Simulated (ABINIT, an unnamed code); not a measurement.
# B2O3 (Cmc2_1): G0W0 on several meshes in ABINIT

Wanted: mesh dependence and cost of G0W0 for B2O3 (Cmc2_1).

Method: LDA and many-body steps on it, plane waves, in ABINIT 10.8.3.

## (1) Set-up

It takes space group Cmc2_1 (No. 36, orthorhombic). Conventional cell: a = 7.817 Å, b = 4.618 Å, c = 4.133 Å, α = 90.00°, β = 90.00°, γ = 90.00°. B has 4 O at 1.38 to 1.51 Å nearest. O has 2 B at 1.38 Å nearest. Nearest to O lie 3 B at 1.50 to 1.51 Å. Farther neighbours and most contacts between anions are not listed.

The cell and positions are those that the Materials Project relaxed with its own functionals (PBE, PBE+U or r2SCAN), kept fixed.

## (2) Empty states on the mesh, 3×3×2 mesh, 159 bands

This step: ABINIT 10.8.3; DFT, LDA, plane waves, norm-conserving pseudopotentials.

The sums over transitions need many empty states on a uniform mesh; this step solves for them.

Input file run.abi:

```
acell 3*1.0 Angstrom
rprim 
  3.908652957500 -2.309224812200 0.000000000000
  3.908652957500 2.309224812200 0.000000000000
  0.000000000000 0.000000000000 4.133428500000
ntypat 2
znucl 5 8
natom 10
typat 1 1 1 1 2 2 2 2 2 2
xred 
  0.324448730000 0.005559930000 0.432205470000
  0.675551270000 0.994440070000 0.932205470000
  0.005559930000 0.324448730000 0.932205470000
  0.994440070000 0.675551270000 0.432205470000
  0.245118930000 0.754881070000 0.499814370000
  0.754881070000 0.245118930000 0.999814370000
  0.660523020000 0.921122190000 0.581586350000
  0.339476980000 0.078877810000 0.081586350000
  0.921122190000 0.660523020000 0.081586350000
  0.078877810000 0.339476980000 0.581586350000
pp_dirpath "pseudos"
pseudos "B.upf, O.upf"
ecut 36
ngkpt 3 3 2
nshiftk 1
shiftk 0 0 0
kptopt 1
chksymbreak 0
iscf -2
irdden 1
istwfk *1
nband 159
nbdbuf 14
tolwfr 1e-09
nstep 60
prtvol 0
indata_prefix "in"
outdata_prefix "out"
tmpdata_prefix "tmp"
```

Launch:

```sh
OMP_NUM_THREADS=1 mpirun -n 4 abinit run.abi > log
```

Numbers of over 12 decimals in the logs are rounded to 6 here.

What it wrote:

```text
.Version 10.8.3 of ABINIT. v10.8.2 released Aug 2026.

 Symmetries : space group Cm c 2_1 (# 36); Bravais oC (1-face-center ortho.)
[... echo of the input left out ...]
== DATASET  1 ==================================================================
-   mpi_nproc: 4, omp_nthreads: 1 (-1 if OMP is not activated)

--- !DatasetInfo
iteration_state: {dtset: 1, }
dimensions: {natom: 10, nkpt: 8, mband: 159, nsppol: 1, nspinor: 1, nspden: 1, mpw: 5220, }
cutoff_energies: {ecut:  36.0, pawecutdg:  -1.0, }
[...]
2.59338    2.59877    2.61276    2.64114    2.66971    2.68570    2.70913    2.71653
   2.73080    2.73265    2.75720    2.80515    2.83609    2.83799    2.83945    2.84624
   2.85639    2.87891    2.93108    2.93142    2.93397    2.94092    2.96801
 prteigrs : prtvol=0 or 1, do not print more k-points.

== END DATASET(S) ==============================================================
================================================================================

 -outvars: echo values of variables after computation  --------
            nband         159
             nkpt           8
          spgroup          36
 [... the other variables as echoed above ...]

 Calculation completed.
```

Elapsed: 66 s, on 4 MPI ranks of Intel Xeon 6975P-C (Granite Rapids), shared host; peak memory 0.47 GiB.

This step gave:

```yaml
gap: 8.480 eV
k_of_the_valence_top: 0, 0, 0.5
k_of_the_conduction_bottom: 0, 0, 0
least_direct_gap: 8.726 eV
k_points_computed: 8
lowest_point_of_the_top_converged_band_above_the_valence_top: 71.4797 eV
```

On this mesh the gap is 8.480 eV.

The density comes from a self-consistent run that is not shown.

## (3) Screening, 3×3×2 mesh, 73 bands, screening to 114.3 eV

The RPA dielectric matrix is built and inverted for each q.

This step: RPA screening on LDA, plane waves, norm-conserving pseudopotentials.

Changes to run.abi since step 2:

```diff
@@ -28,10 +28,11 @@
 chksymbreak 0
-iscf -2
-irdden 1
 istwfk *1
-nband 159
-nbdbuf 14
-tolwfr 1e-09
-nstep 60
-prtvol 0
+occopt 1
+irdwfk 1
+optdriver 3
+nband 73
+ecuteps 4.2
+inclvkb 2
+awtr 1
+symchi 1
 indata_prefix "in"
```

What it wrote:

```text
.Version 10.8.3 of ABINIT. v10.8.2 released Aug 2026.

 Symmetries : space group Cm c 2_1 (# 36); Bravais oC (1-face-center ortho.)
[... echo of the input left out ...]
== DATASET  1 ==================================================================
-   mpi_nproc: 4, omp_nthreads: 1 (-1 if OMP is not activated)

--- !DatasetInfo
iteration_state: {dtset: 1, }
dimensions: {natom: 10, nkpt: 8, mband: 73, nsppol: 1, nspinor: 1, nspden: 1, mpw: 5220, }
cutoff_energies: {ecut:  36.0, pawecutdg:  -1.0, }
electrons: {nelect:   4.80000000E+01, charge:   0.00000000E+00, occopt:   1.00000000E+00, tsmear:   1.00000000E-02, }

 SCREENING: Calculation of the susceptibility and dielectric matrices

 Based on a program developped by R.W. Godby, V. Olevano, G. Onida, and L. Reining.
 Incorporated in ABINIT by V. Olevano, G.-M. Rignanese, and M. Torrent.
.Using double precision arithmetic ; gwpc =  8

[... cell and pseudopotentials left out ...]
--------------------------------------------------------------------------------

 ==== K-mesh for the wavefunctions ====
 Number of points in the irreducible wedge :     8
[... list of points left out ...]
 Together with  4 symmetry operations and time-reversal symmetry
 yields    18 points in the full Brillouin Zone.

 ==== Q-mesh for the screening function ====
 Number of points in the irreducible wedge :     8
[... list of points left out ...]
 Together with  4 symmetry operations and time-reversal symmetry
 yields    18 points in the full Brillouin Zone.

 setmesh: FFT mesh size selected  =    32x   32x   30
          total number of points  =        30720

 vcoul_init : cutoff-mode = AUXILIARY_FUNCTION
 q-points for optical limit:   1
     1)      0.000010    0.000020    0.000030

- screening: taking advantage of time-reversal symmetry
- Maximum band index for partially occupied states nbvw = 24
- Remaining bands to be divided among processors   nbcw = 49
- Number of bands treated by each node ~12

 Number of electrons calculated from density =   48.0000; Expected =   48.0000
 average of density, n =  0.095326
 r_s =    1.3580
 omega_plasma =   29.7825 [eV]

 calculating chi0 at frequencies [eV] :
  1    0.000000E+00    0.000000E+00
  2    0.000000E+00    2.978249E+01

--------------------------------------------------------------------------------
  q-point number  1        q = ( 0.000000, 0.000000, 0.000000) [r.l.u.]
--------------------------------------------------------------------------------
[... chi0 elements left out ...]
 For q-point:  0.000010 0.000020 0.000030
  dielectric constant =   2.9176
  dielectric constant without local fields =   3.0609

  Average fulfillment of the sum rule on Im[epsilon] for q-point    1 :     37.73  [%]
[... wings left out ...]
  q-point number  2        q = ( 0.333333, 0.000000, 0.000000) [r.l.u.]
--------------------------------------------------------------------------------
[... chi0 elements left out ...]
  Average fulfillment of the sum rule on Im[epsilon] for q-point    2 :     50.91  [%]

 [... 6 further q-points ...]
```

Elapsed: 43 s, on 4 MPI ranks; peak memory 1.1 GiB; 2.9 min of CPU time.

Numbers from this step:

```
ε∞ with local fields, on this mesh, along the program's q direction : 2.918
the same without local fields                                       : 3.061
plasma frequency                                                    : 29.78 eV
plane waves in the screening matrix                                 : 201
```

Local fields lower ε∞ by 5 %. On a Γ-centred mesh this coarse the value itself is usually too large, while a short band sum pulls it down.

## (4) 3×3×2

The self-energy is evaluated for the states that the input lists, and the levels follow from it, in one-shot runs by the linearised quasiparticle equation.

This step: G0W0 on LDA, plane waves, norm-conserving pseudopotentials.

Changes to run.abi since step 3:

```diff
@@ -31,8 +31,17 @@
 irdwfk 1
-optdriver 3
+optdriver 4
 nband 73
+gwcalctyp 0
+ecutsigx 36
+symsigma 1
+nkptgw 2
+kptgw 
+  0.0000000000 0.0000000000 0.5000000000
+  0.0000000000 0.0000000000 0.0000000000
+bdgw 
+  23 26
+  23 26
 ecuteps 4.2
-inclvkb 2
-awtr 1
-symchi 1
+irdscr 1
+ppmodel 1
 indata_prefix "in"
```

What it wrote:

```text
.Version 10.8.3 of ABINIT. v10.8.2 released Aug 2026.

 Symmetries : space group Cm c 2_1 (# 36); Bravais oC (1-face-center ortho.)
[... echo of the input left out ...]
== DATASET  1 ==================================================================
-   mpi_nproc: 4, omp_nthreads: 1 (-1 if OMP is not activated)

--- !DatasetInfo
iteration_state: {dtset: 1, }
dimensions: {natom: 10, nkpt: 8, mband: 73, nsppol: 1, nspinor: 1, nspden: 1, mpw: 5220, }
cutoff_energies: {ecut:  36.0, pawecutdg:  -1.0, }
electrons: {nelect:   4.80000000E+01, charge:   0.00000000E+00, occopt:   1.00000000E+00, tsmear:   1.00000000E-02, }

 SIGMA: Calculation of the GW corrections

 Based on a program developped by R.W. Godby, V. Olevano, G. Onida, and L. Reining.
 Incorporated in ABINIT by V. Olevano, G.-M. Rignanese, and M. Torrent.
.Using double precision arithmetic ; gwpc =  8

[... cell and pseudopotentials left out ...]
--------------------------------------------------------------------------------

 ==== K-mesh for the wavefunctions ====
 Number of points in the irreducible wedge :     8
[... list of points left out ...]
 Together with  4 symmetry operations and time-reversal symmetry
 yields    18 points in the full Brillouin Zone.

 ==== Q-mesh for screening function ====
 Number of points in the irreducible wedge :     8
[... list of points left out ...]
 Together with  4 symmetry operations and time-reversal symmetry
 yields    18 points in the full Brillouin Zone.

 vcoul_init : cutoff-mode = AUXILIARY_FUNCTION
 q-points for optical limit:   1
     1)      0.000010    0.000020    0.000030
 setmesh: FFT mesh size selected  =    54x   54x   48
          total number of points  =       139968

 Number of electrons calculated from density =   48.0000; Expected =   48.0000
 average of density, n =  0.095326
 r_s =    1.3580
 omega_plasma =   29.7825 [eV]

 === KS Band Gaps ===
  >>>> For spin  1
   Minimum direct gap =   8.7260 [eV], located at k-point      :   0.0000  0.0000  0.0000
   Fundamental gap    =   8.4803 [eV], Top of valence bands at :   0.0000  0.0000  0.5000
                                       Bottom of conduction at :   0.0000  0.0000  0.0000
 SIGMA fundamental parameters:
 PLASMON POLE MODEL  1
 number of plane-waves for SigmaX                 5217
 number of plane-waves for SigmaC and W            201
 number of plane-waves for wavefunctions          5217
 number of bands                                    73
 number of independent spin polarizations            1
 number of spinorial components                      1
 number of k-points in IBZ                           8
 number of q-points in IBZ                           8
 number of symmetry operations                       4
 number of k-points in BZ                           18
 number of q-points in BZ                           18
 number of frequencies for dSigma/dE                 9
 frequency step for dSigma/dE [eV]                0.25
 number of omega for Sigma on real axis              0
 max omega for Sigma on real axis  [eV]           0.00
 zcut for avoiding poles [eV]                     0.10

 EPSILON^-1 parameters (SCR file):
 dimension of the eps^-1 matrix on file            201
 dimension of the eps^-1 matrix used               201
 number of plane-waves for wavefunctions          5217
 number of bands                                    73
 number of q-points in IBZ                           8
 number of frequencies                               2
 number of real frequencies                          1
 number of imag frequencies                          1

 matrix elements of self-energy operator (all in [eV])

 Perturbative Calculation

--- !SelfEnergy_ee
iteration_state: {dtset: 1, }
kpoint     : [   0.000,    0.000,    0.500, ]
spin       : 1
KS_gap     :    8.902
QP_gap     :   12.299
Delta_QP_KS:    3.396
data: !SigmaeeData |
     Band     E0 <VxcDFT>   SigX SigC(E0)      Z dSigC/dE  Sig(E)    E-E0       E
       23   2.829 -20.333 -26.297   4.862   0.826  -0.210 -21.244  -0.910   1.919
       24   2.829 -20.333 -26.297   4.862   0.826  -0.210 -21.244  -0.910   1.919
       25  11.732 -14.103  -7.502  -3.717   0.862  -0.160 -11.618   2.486  14.217
       26  11.732 -14.103  -7.502  -3.717   0.862  -0.160 -11.618   2.486  14.217

--- !SelfEnergy_ee
iteration_state: {dtset: 1, }
kpoint     : [   0.000,    0.000,    0.000, ]
spin       : 1
KS_gap     :    8.726
QP_gap     :   11.530
Delta_QP_KS:    2.804
data: !SigmaeeData |
     Band     E0 <VxcDFT>   SigX SigC(E0)      Z dSigC/dE  Sig(E)    E-E0       E
       23   2.556 -19.749 -25.747   4.803   0.827  -0.209 -20.738  -0.989   1.567
       24   2.584 -20.087 -25.786   4.624   0.827  -0.209 -20.976  -0.889   1.694
       25  11.310 -12.945  -7.364  -3.381   0.870  -0.149 -11.031   1.915  13.224
       26  11.836 -13.185  -6.755  -3.448   0.866  -0.154 -10.601   2.583  14.419

== END DATASET(S) ==============================================================
================================================================================

 -outvars: echo values of variables after computation  --------
           etotal      0.0000000000E+00
            nband          73
             nkpt           8
          spgroup          36
 [... the other variables as echoed above ...]

 Calculation completed.
```

It took 5.8 s on 4 MPI ranks; peak memory 1 GiB.

Numbers from this step:

| Quantity | Value |
| --- | --- |
| G0W0 gap on the points computed | 11.30 eV |
| starting gap on the mesh | 8.480 eV |
| k of the valence top | 0, 0, 0.5 |
| k of the conduction bottom | 0, 0, 0 |
| Z at the valence top | 0.826 |
| Z at the conduction bottom | 0.87 |
| least direct G0W0 gap on the computed points | 11.53 eV |

The gap on the mesh goes from 8.48 eV to 11.30 eV, a correction of +2.82 eV.

## (5) Empty states on the mesh, 3×3×4 mesh, 79 bands

This step: DFT, LDA, plane waves, norm-conserving pseudopotentials.

Changes to run.abi since step 4:

```diff
@@ -23,3 +23,3 @@
 ecut 36
-ngkpt 3 3 2
+ngkpt 3 3 4
 nshiftk 1
@@ -28,20 +28,10 @@
 chksymbreak 0
+iscf -2
+irdden 1
 istwfk *1
-occopt 1
-irdwfk 1
-optdriver 4
-nband 73
-gwcalctyp 0
-ecutsigx 36
-symsigma 1
-nkptgw 2
-kptgw 
-  0.0000000000 0.0000000000 0.5000000000
-  0.0000000000 0.0000000000 0.0000000000
-bdgw 
-  23 26
-  23 26
-ecuteps 4.2
-irdscr 1
-ppmodel 1
+nband 79
+nbdbuf 6
+tolwfr 1e-09
+nstep 60
+prtvol 0
 indata_prefix "in"
```

What it wrote:

```text
.Version 10.8.3 of ABINIT. v10.8.2 released Aug 2026.

 Symmetries : space group Cm c 2_1 (# 36); Bravais oC (1-face-center ortho.)
[... echo of the input left out ...]
== DATASET  1 ==================================================================
-   mpi_nproc: 4, omp_nthreads: 1 (-1 if OMP is not activated)

--- !DatasetInfo
iteration_state: {dtset: 1, }
dimensions: {natom: 10, nkpt: 12, mband: 79, nsppol: 1, nspinor: 1, nspden: 1, mpw: 5220, }
cutoff_energies: {ecut:  36.0, pawecutdg:  -1.0, }
[...]
1.16423    1.17184    1.17757    1.17861    1.21907    1.24049    1.27205    1.28708
   1.33769    1.35885    1.37185    1.38061    1.41916    1.45011    1.49699    1.49709
   1.50475    1.51559    1.52502    1.53309    1.56540    1.59084    1.62808
 prteigrs : prtvol=0 or 1, do not print more k-points.

== END DATASET(S) ==============================================================
================================================================================

 -outvars: echo values of variables after computation  --------
            nband          79
             nkpt          12
          spgroup          36
 [... the other variables as echoed above ...]

 Calculation completed.
```

It took 39 s on 4 MPI ranks; peak memory 0.41 GiB; 2.6 min of CPU time.

This step gave:

```
gap                                                           : 8.480 eV
k of the valence top                                          : 0, 0, 0.5
k of the conduction bottom                                    : 0, 0, 0
least direct gap                                              : 8.726 eV
k points computed                                             : 12
lowest point of the top converged band, above the valence top : 37.80 eV
```

On this mesh the gap is 8.480 eV.

## (6) Screening, 3×3×4 mesh, 73 bands, screening to 114.3 eV

This step: RPA screening on LDA, plane waves, norm-conserving pseudopotentials.

Changes to run.abi since step 5:

```diff
@@ -28,10 +28,11 @@
 chksymbreak 0
-iscf -2
-irdden 1
 istwfk *1
-nband 79
-nbdbuf 6
-tolwfr 1e-09
-nstep 60
-prtvol 0
+occopt 1
+irdwfk 1
+optdriver 3
+nband 73
+ecuteps 4.2
+inclvkb 2
+awtr 1
+symchi 1
 indata_prefix "in"
```

What it wrote:

```text
.Version 10.8.3 of ABINIT. v10.8.2 released Aug 2026.

 Symmetries : space group Cm c 2_1 (# 36); Bravais oC (1-face-center ortho.)
[... echo of the input left out ...]
== DATASET  1 ==================================================================
-   mpi_nproc: 4, omp_nthreads: 1 (-1 if OMP is not activated)

--- !DatasetInfo
iteration_state: {dtset: 1, }
dimensions: {natom: 10, nkpt: 12, mband: 73, nsppol: 1, nspinor: 1, nspden: 1, mpw: 5220, }
cutoff_energies: {ecut:  36.0, pawecutdg:  -1.0, }
electrons: {nelect:   4.80000000E+01, charge:   0.00000000E+00, occopt:   1.00000000E+00, tsmear:   1.00000000E-02, }

 SCREENING: Calculation of the susceptibility and dielectric matrices

 Based on a program developped by R.W. Godby, V. Olevano, G. Onida, and L. Reining.
 Incorporated in ABINIT by V. Olevano, G.-M. Rignanese, and M. Torrent.
.Using double precision arithmetic ; gwpc =  8

[... cell and pseudopotentials left out ...]
--------------------------------------------------------------------------------

 ==== K-mesh for the wavefunctions ====
 Number of points in the irreducible wedge :    12
[... list of points left out ...]
 Together with  4 symmetry operations and time-reversal symmetry
 yields    36 points in the full Brillouin Zone.

 ==== Q-mesh for the screening function ====
 Number of points in the irreducible wedge :    12
[... list of points left out ...]
 Together with  4 symmetry operations and time-reversal symmetry
 yields    36 points in the full Brillouin Zone.

 setmesh: FFT mesh size selected  =    32x   32x   30
          total number of points  =        30720

 vcoul_init : cutoff-mode = AUXILIARY_FUNCTION
 q-points for optical limit:   1
     1)      0.000010    0.000020    0.000030

- screening: taking advantage of time-reversal symmetry
- Maximum band index for partially occupied states nbvw = 24
- Remaining bands to be divided among processors   nbcw = 49
- Number of bands treated by each node ~12

 Number of electrons calculated from density =   48.0000; Expected =   48.0000
 average of density, n =  0.095326
 r_s =    1.3580
 omega_plasma =   29.7825 [eV]

 calculating chi0 at frequencies [eV] :
  1    0.000000E+00    0.000000E+00
  2    0.000000E+00    2.978249E+01

--------------------------------------------------------------------------------
  q-point number  1        q = ( 0.000000, 0.000000, 0.000000) [r.l.u.]
--------------------------------------------------------------------------------
[... chi0 elements left out ...]
 For q-point:  0.000010 0.000020 0.000030
  dielectric constant =   2.9199
  dielectric constant without local fields =   3.0634

  Average fulfillment of the sum rule on Im[epsilon] for q-point    1 :     37.71  [%]
[... wings left out ...]
  q-point number  2        q = ( 0.333333, 0.000000, 0.000000) [r.l.u.]
--------------------------------------------------------------------------------
[... chi0 elements left out ...]
  Average fulfillment of the sum rule on Im[epsilon] for q-point    2 :     50.90  [%]

 [... 10 further q-points ...]
```

It took 75 s on 4 MPI ranks; peak memory 1.5 GiB; 5 min of CPU time.

This step gave:

- ε∞ with local fields, on this mesh, along the program's q direction: 2.920
- the same without local fields: 3.063
- plasma frequency: 29.78 eV
- plane waves in the screening matrix: 201

[end of part 1 of 2]

[Paths, hosts, dates, memory and timing lines, banners, echoed tables and standing remarks are left out of the program output.]

[Logs are printed without paths, hosts, clocks, repeated set-up lines and the standing remarks that a program may print on its own settings, such as how far it seeks lower states.]

[Runs of the session that timed out or met a known fault of the program may be left out.]

[Hosts, paths, dates, database ids (printed as entryN), source tags and the programs' standing remarks are cut or masked in the printed files.]

[G0W0 gaps are taken among the corrected bands and points alone; a level outside them can change the order at an edge.]

[Where the unnamed code stands beside ABINIT at settings called matched, ABINIT's density can come from a denser mesh and the files from another edition; pairs whose starting gaps differed by over 0.03 eV were left out, so agreement reads better than it is.]
